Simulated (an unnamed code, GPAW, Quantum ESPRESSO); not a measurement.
# Simulated XPS, UPS and emission spectra of NaScSe2, part 4 of 9

Wanted: projected DOS of NaScSe2, weighted into photoemission and X-ray emission spectra, at several levels of theory.

unnamed code, Quantum ESPRESSO 7.5 and GPAW 26.7.0; DFT, PBE, plane-wave PAW, default files, scalar-relativistic (the session's first sound run).

So far. Step 4 (With LDA): At this level the gap is 1.15 eV on the path. Step 6 (Quantum ESPRESSO: self-consistent run): At this level the gap is 1.26 eV on the k-mesh of the self-consistent run, which can miss the band edges.

## 7. Quantum ESPRESSO: denser mesh

Level of this step: DFT, PBE, plane waves, ultrasoft GBRV pseudopotentials, scalar-relativistic (Quantum ESPRESSO).

The levels for the density of states are solved on the fixed potential, without another SCF cycle.

Input file nscf.in:

```
&control
  calculation = 'nscf'
  prefix = 'pes'
  outdir = './tmp'
  pseudo_dir = './pp'
  verbosity = 'high'
/
&system
  ibrav = 0
  nat = 4
  ntyp = 3
  ecutwfc = 40.0
  ecutrho = 200.0
  occupations = 'smearing'
  nbnd = 28
  smearing = 'fd'
  degauss = 0.00147
/
&electrons
  conv_thr = 4e-09
  mixing_beta = 0.5
  electron_maxstep = 120
  diago_full_acc = .true.
/
ATOMIC_SPECIES
Se 78.9710 se_pbe_v1.uspp.F.UPF
Sc 44.9559 sc_pbe_v1.uspp.F.UPF
Na 22.9898 na_pbe_v1.5.uspp.F.UPF
CELL_PARAMETERS angstrom
 1.959549965 1.131346700 6.902670000
 -1.959549965 1.131346700 6.902670000
 0.000000000 -2.262693400 6.902670000
ATOMIC_POSITIONS crystal
Se 0.760420000 0.760420000 0.760420000
Se 0.239580000 0.239580000 0.239580000
Sc 0.500000000 0.500000000 0.500000000
Na 0.000000000 0.000000000 0.000000000
K_POINTS automatic
12 12 12 0 0 0
```

Launch:

```console
> OMP_NUM_THREADS=1 mpirun -n 2 pw.x -nk 2 -in nscf.in > nscf.out
```

What it wrote:

```text
[banner, memory and clock lines left out]
Program PWSCF v.7.5 starts

          URL

     Atomic positions and unit cell read from directory:
     ./tmp/pes.save/

     Message from routine setup:
     using ibrav=0 with symmetry is DISCOURAGED, use correct ibrav instead

     G-vector sticks info

     bravais-lattice index     =            0
     lattice parameter (alat)  =      13.7271  a.u.
     unit-cell volume          =     619.6080 (a.u.)^3
     number of atoms/cell      =            4
     number of atomic types    =            3
     number of electrons       =        32.00
     number of Kohn-Sham states=           28
     kinetic-energy cutoff     =      40.0000  Ry
     charge density cutoff     =     200.0000  Ry
     Exchange-correlation=  SLA  PW   PBX  PBC
                           (   1   4   3   4   0   0   0)

     celldm(1)=  13.727093  celldm(2)=   0.000000  celldm(3)=   0.000000
     celldm(4)=   0.000000  celldm(5)=   0.000000  celldm(6)=   0.000000

     crystal axes: (cart. coord. in units of alat)
               a(1) = (   0.269759   0.155746   0.950249 )
               a(2) = (  -0.269759   0.155746   0.950249 )
               a(3) = (   0.000000  -0.311491   0.950249 )

     reciprocal axes: (cart. coord. in units 2 pi/alat)
               b(1) = (  1.853503  1.070121  0.350785 )
               b(2) = ( -1.853503  1.070121  0.350785 )
               b(3) = (  0.000000 -2.140241  0.350785 )

     PseudoPot. # 1 for Se read from file:
     ./pp/se_pbe_v1.uspp.F.UPF
     Pseudo is Ultrasoft + core correction, Zval =  6.0
     Generated by new atomic code, or converted to UPF format
     Using radial grid of  877 points,  6 beta functions with:
                l(1) =   0
                l(2) =   0
                l(3) =   1
                l(4) =   1
                l(5) =   2
                l(6) =   2
     Q(r) pseudized with  8 coefficients,  rinner =    1.300   1.300   1.300
                                                       1.300   1.300

     PseudoPot. # 2 for Sc read from file:
     ./pp/sc_pbe_v1.uspp.F.UPF
     Pseudo is Ultrasoft + core correction, Zval = 11.0
     Generated by new atomic code, or converted to UPF format
     Using radial grid of  849 points,  6 beta functions with:
                l(1) =   0
                l(2) =   0
                l(3) =   1
                l(4) =   1
                l(5) =   2
                l(6) =   2
     Q(r) pseudized with  6 coefficients,  rinner =    1.200   1.200   1.200
                                                       1.200   1.200

     PseudoPot. # 3 for Na read from file:
     ./pp/na_pbe_v1.5.uspp.F.UPF
     Pseudo is Ultrasoft, Zval =  9.0
     Generated by new atomic code, or converted to UPF format
     Using radial grid of  819 points,  5 beta functions with:
                l(1) =   0
                l(2) =   0
                l(3) =   1
                l(4) =   1
                l(5) =   2
     Q(r) pseudized with  8 coefficients,  rinner =    1.250   1.250   1.250
                                                       1.250   1.250

     atomic species   valence    mass     pseudopotential
     Se                6.00    78.97100     Se( 1.00)
     Sc               11.00    44.95590     Sc( 1.00)
     Na                9.00    22.98980     Na( 1.00)

     12 Sym. Ops., with inversion, found

                                    s                        frac. trans.

      isym =  1     identity

 cryst.   s( 1) = (     1          0          0      )
                  (     0          1          0      )
                  (     0          0          1      )

 cart.    s( 1) = (  1.0000000  0.0000000 -0.0000000 )
                  (  0.0000000  1.0000000 -0.0000000 )
                  (  0.0000000 -0.0000000  1.0000000 )

      isym =  2     180 deg rotation - cart. axis [1,0,0]

 cryst.   s( 2) = (     0         -1          0      )
                  (    -1          0          0      )
                  (     0          0         -1      )

 cart.    s( 2) = (  1.0000000 -0.0000000  0.0000000 )
                  (  0.0000000 -1.0000000  0.0000000 )
                  (  0.0000000  0.0000000 -1.0000000 )

      isym =  3     120 deg rotation - cryst. axis [0,0,1]

 cryst.   s( 3) = (     0          1          0      )
                  (     0          0          1      )
                  (     1          0          0      )

 cart.    s( 3) = ( -0.5000000 -0.8660254 -0.0000000 )
                  (  0.8660254 -0.5000000 -0.0000000 )
                  (  0.0000000  0.0000000  1.0000000 )

      isym =  4     120 deg rotation - cryst. axis [0,0,-1]

 cryst.   s( 4) = (     0          0          1      )
                  (     1          0          0      )
                  (     0          1          0      )

 cart.    s( 4) = ( -0.5000000  0.8660254 -0.0000000 )
                  ( -0.8660254 -0.5000000 -0.0000000 )
                  ( -0.0000000 -0.0000000  1.0000000 )

      isym =  5     180 deg rotation - cryst. axis [0,1,0]

 cryst.   s( 5) = (    -1          0          0      )
[...]
cart.    s( 5) = ( -0.5000000 -0.8660254  0.0000000 )
[...]
isym =  6     180 deg rotation - cryst. axis [1,1,0]

 cryst.   s( 6) = (     0          0         -1      )
[...]
cart.    s( 6) = ( -0.5000000  0.8660254  0.0000000 )
[...]
isym =  7     inversion

 cryst.   s( 7) = (    -1          0          0      )
[...]
cart.    s( 7) = ( -1.0000000 -0.0000000  0.0000000 )
[...]
isym =  8     inv. 180 deg rotation - cart. axis [1,0,0]

 cryst.   s( 8) = (     0          1          0      )
[...]
cart.    s( 8) = ( -1.0000000  0.0000000 -0.0000000 )
[...]
isym =  9     inv. 120 deg rotation - cryst. axis [0,0,1]

 cryst.   s( 9) = (     0         -1          0      )
[...]
cart.    s( 9) = (  0.5000000  0.8660254  0.0000000 )
[...]
isym = 10     inv. 120 deg rotation - cryst. axis [0,0,-1]

 cryst.   s(10) = (     0          0         -1      )
[...]
cart.    s(10) = (  0.5000000 -0.8660254  0.0000000 )
[...]
isym = 11     inv. 180 deg rotation - cryst. axis [0,1,0]

 cryst.   s(11) = (     1          0          0      )
                  (     0          0          1      )
                  (     0          1          0      )

 cart.    s(11) = (  0.5000000  0.8660254 -0.0000000 )
                  (  0.8660254 -0.5000000 -0.0000000 )
                  (  0.0000000 -0.0000000  1.0000000 )

[...]
k =-0.6178 1.4268-0.0585 (  2633 PWs)   bands (ev):

[...]
k =-0.6178 1.2485-0.0292 (  2634 PWs)   bands (ev):

[...]
k =-0.6178 1.0701-0.0000 (  2636 PWs)   bands (ev):

[...]
k =-0.7723-0.4459 0.2923 (  2642 PWs)   bands (ev):

[...]
k =-0.7723 1.5160-0.0292 (  2633 PWs)   bands (ev):

[...]
k =-0.7723 1.3377 0.0000 (  2630 PWs)   bands (ev):

[...]
k = 0.9268 0.5351-0.3508 (  2648 PWs)   bands (ev):

[...]
k = 0.0000 0.0000 0.0877 (  2661 PWs)   bands (ev):

[...]
k = 0.0000-0.1784 0.1169 (  2663 PWs)   bands (ev):

[...]
k = 0.0000-0.3567 0.1462 (  2655 PWs)   bands (ev):

[...]
k = 0.0000-0.5351 0.1754 (  2643 PWs)   bands (ev):

[...]
k = 0.0000-0.7134 0.2046 (  2654 PWs)   bands (ev):

[...]
k = 0.0000 1.2485-0.1169 (  2646 PWs)   bands (ev):

[...]
k = 0.0000 1.0701-0.0877 (  2635 PWs)   bands (ev):

[...]
k = 0.0000 0.8918-0.0585 (  2635 PWs)   bands (ev):

[...]
k = 0.0000 0.7134-0.0292 (  2636 PWs)   bands (ev):

[...]
k = 0.0000 0.5351 0.0000 (  2651 PWs)   bands (ev):

[...]
k = 0.0000 0.3567 0.0292 (  2666 PWs)   bands (ev):

[...]
k =-0.1545-0.0892 0.1462 (  2660 PWs)   bands (ev):

[...]
k =-0.1545-0.2675 0.1754 (  2667 PWs)   bands (ev):

[...]
k =-0.1545-0.4459 0.2046 (  2653 PWs)   bands (ev):

[...]
k =-0.1545-0.6242 0.2339 (  2655 PWs)   bands (ev):

[...]
k =-0.1545 1.3377-0.0877 (  2647 PWs)   bands (ev):

[...]
k =-0.1545 1.1593-0.0585 (  2634 PWs)   bands (ev):

[...]
k =-0.1545 0.9809-0.0292 (  2628 PWs)   bands (ev):

[...]
k =-0.1545 0.8026 0.0000 (  2640 PWs)   bands (ev):

[...]
k =-0.1545 0.6242 0.0292 (  2646 PWs)   bands (ev):

[...]
k =-0.1545 0.4459 0.0585 (  2658 PWs)   bands (ev):

[...]
k =-0.3089-0.1784 0.2046 (  2647 PWs)   bands (ev):

[...]
k =-0.3089-0.3567 0.2339 (  2658 PWs)   bands (ev):

[...]
k =-0.3089-0.5351 0.2631 (  2656 PWs)   bands (ev):

[...]
k =-0.3089 1.4268-0.0585 (  2646 PWs)   bands (ev):

[...]
k =-0.3089 1.2485-0.0292 (  2647 PWs)   bands (ev):

[...]
k =-0.3089 1.0701-0.0000 (  2641 PWs)   bands (ev):

[...]
k =-0.3089 0.8918 0.0292 (  2636 PWs)   bands (ev):

[...]
k =-0.3089 0.7134 0.0585 (  2639 PWs)   bands (ev):

[...]
k =-0.3089 0.5351 0.0877 (  2652 PWs)   bands (ev):

[...]
k =-0.4634-0.2675 0.2631 (  2658 PWs)   bands (ev):

[...]
k =-0.4634-0.4459 0.2923 (  2659 PWs)   bands (ev):

[...]
k =-0.4634 1.5160-0.0292 (  2647 PWs)   bands (ev):

[...]
k =-0.4634 1.3377 0.0000 (  2638 PWs)   bands (ev):

[...]
k =-0.4634 1.1593 0.0292 (  2641 PWs)   bands (ev):

[...]
k =-0.4634 0.9809 0.0585 (  2640 PWs)   bands (ev):

[...]
k =-0.4634 0.8026 0.0877 (  2641 PWs)   bands (ev):

[...]
k =-0.4634 0.6242 0.1169 (  2646 PWs)   bands (ev):

[...]
k =-0.6178-0.3567 0.3216 (  2654 PWs)   bands (ev):

[...]
k =-0.6178 1.6052 0.0000 (  2646 PWs)   bands (ev):

[...]
k =-0.6178 1.4268 0.0292 (  2641 PWs)   bands (ev):

[...]
k =-0.6178 1.2485 0.0585 (  2633 PWs)   bands (ev):

[...]
k =-0.6178 1.0701 0.0877 (  2631 PWs)   bands (ev):

[...]
k =-0.6178 0.8918 0.1169 (  2638 PWs)   bands (ev):

[...]
k =-0.6178 0.7134 0.1462 (  2642 PWs)   bands (ev):

[...]
k = 1.0812 0.6242-0.3216 (  2644 PWs)   bands (ev):

[...]
k = 1.0812 0.4459-0.2923 (  2638 PWs)   bands (ev):

[...]
k = 1.0812 0.2675-0.2631 (  2629 PWs)   bands (ev):

[...]
k = 1.0812 0.0892-0.2339 (  2633 PWs)   bands (ev):

[...]
k = 1.0812-0.0892-0.2046 (  2633 PWs)   bands (ev):

[...]
k = 1.0812-0.2675-0.1754 (  2640 PWs)   bands (ev):

[...]
k = 0.9268 0.5351-0.2631 (  2640 PWs)   bands (ev):

[...]
k = 0.9268 0.3567-0.2339 (  2634 PWs)   bands (ev):

[...]
k = 0.9268 0.1784-0.2046 (  2637 PWs)   bands (ev):

[...]
k = 0.9268-0.0000-0.1754 (  2639 PWs)   bands (ev):

[...]
k = 0.7723 0.4459-0.2046 (  2644 PWs)   bands (ev):

[...]
k = 0.7723 0.2675-0.1754 (  2637 PWs)   bands (ev):

[...]
k = 0.7723 0.0892-0.1462 (  2643 PWs)   bands (ev):

[...]
k = 0.6178 0.3567-0.1462 (  2643 PWs)   bands (ev):

[...]
k = 0.6178 0.1784-0.1169 (  2656 PWs)   bands (ev):

[...]
k = 0.4634 0.2675-0.0877 (  2651 PWs)   bands (ev):

[...]
k = 0.0000 0.0000 0.1754 (  2669 PWs)   bands (ev):

[...]
occupation numbers
[...]
k = 0.0000-0.1784 0.2046 (  2651 PWs)   bands (ev):

[...]
occupation numbers
[...]
k = 0.0000-0.3567 0.2339 (  2657 PWs)   bands (ev):

[...]
occupation numbers
[...]
k = 0.0000-0.5351 0.2631 (  2663 PWs)   bands (ev):

[...]
occupation numbers
[...]
k = 0.0000 1.4268-0.0585 (  2656 PWs)   bands (ev):

[...]
13.3430  14.5999  15.3275  15.3408

     occupation numbers
[...]
0.0000   0.0000   0.0000   0.0000

          k = 0.0000 1.2485-0.0292 (  2645 PWs)   bands (ev):

[...]
13.1273  14.7251  14.9933  15.7687

     occupation numbers
[...]
0.0000   0.0000   0.0000   0.0000

          k = 0.0000 1.0701-0.0000 (  2636 PWs)   bands (ev):

[...]
12.9125  14.7762  15.2007  15.7459

     occupation numbers
[...]
1.0000   1.0000   1.0000   1.0000   1.0000   1.0000   1.0000   1.0000
     0.0000   0.0000   0.0000   0.0000   0.0000   0.0000   0.0000   0.0000
     0.0000   0.0000   0.0000   0.0000

          k = 0.0000 0.8918 0.0292 (  2636 PWs)   bands (ev):

   -45.3756 -43.6188 -22.2550 -22.2257 -22.2099 -17.3156 -17.3013 -17.2928
    -5.8793  -5.7027   2.1746   2.7882   3.5425   4.2265   4.4752   4.7905
     7.4801   8.6786   8.8274   9.8519   9.9063  11.2127  11.5501  12.4976
    13.1719  14.7797  15.5649  15.6626

     occupation numbers
     1.0000   1.0000   1.0000   1.0000   1.0000   1.0000   1.0000   1.0000
     1.0000   1.0000   1.0000   1.0000   1.0000   1.0000   1.0000   1.0000
     0.0000   0.0000   0.0000   0.0000   0.0000   0.0000   0.0000   0.0000
     0.0000   0.0000   0.0000   0.0000

          k = 0.0000 0.7134 0.0585 (  2646 PWs)   bands (
```

(Continued in part 5 of 9.)

[Logs are printed without paths, hosts, clocks, repeated set-up lines and the standing remarks that a program may print on its own settings, such as how far it seeks lower states.]

[Hosts, paths, dates, database ids (printed as entryN), source tags and the programs' standing remarks are cut or masked in the printed files.]

[Maps of the electrostatic potential energy from the unnamed code leave out the sawtooth potential of an applied field or a dipole correction, so their vacuum need not be flat; work functions include it.]

[Peak lists hold at most the 14 tallest peaks of each spectrum; further lines can be left out.]
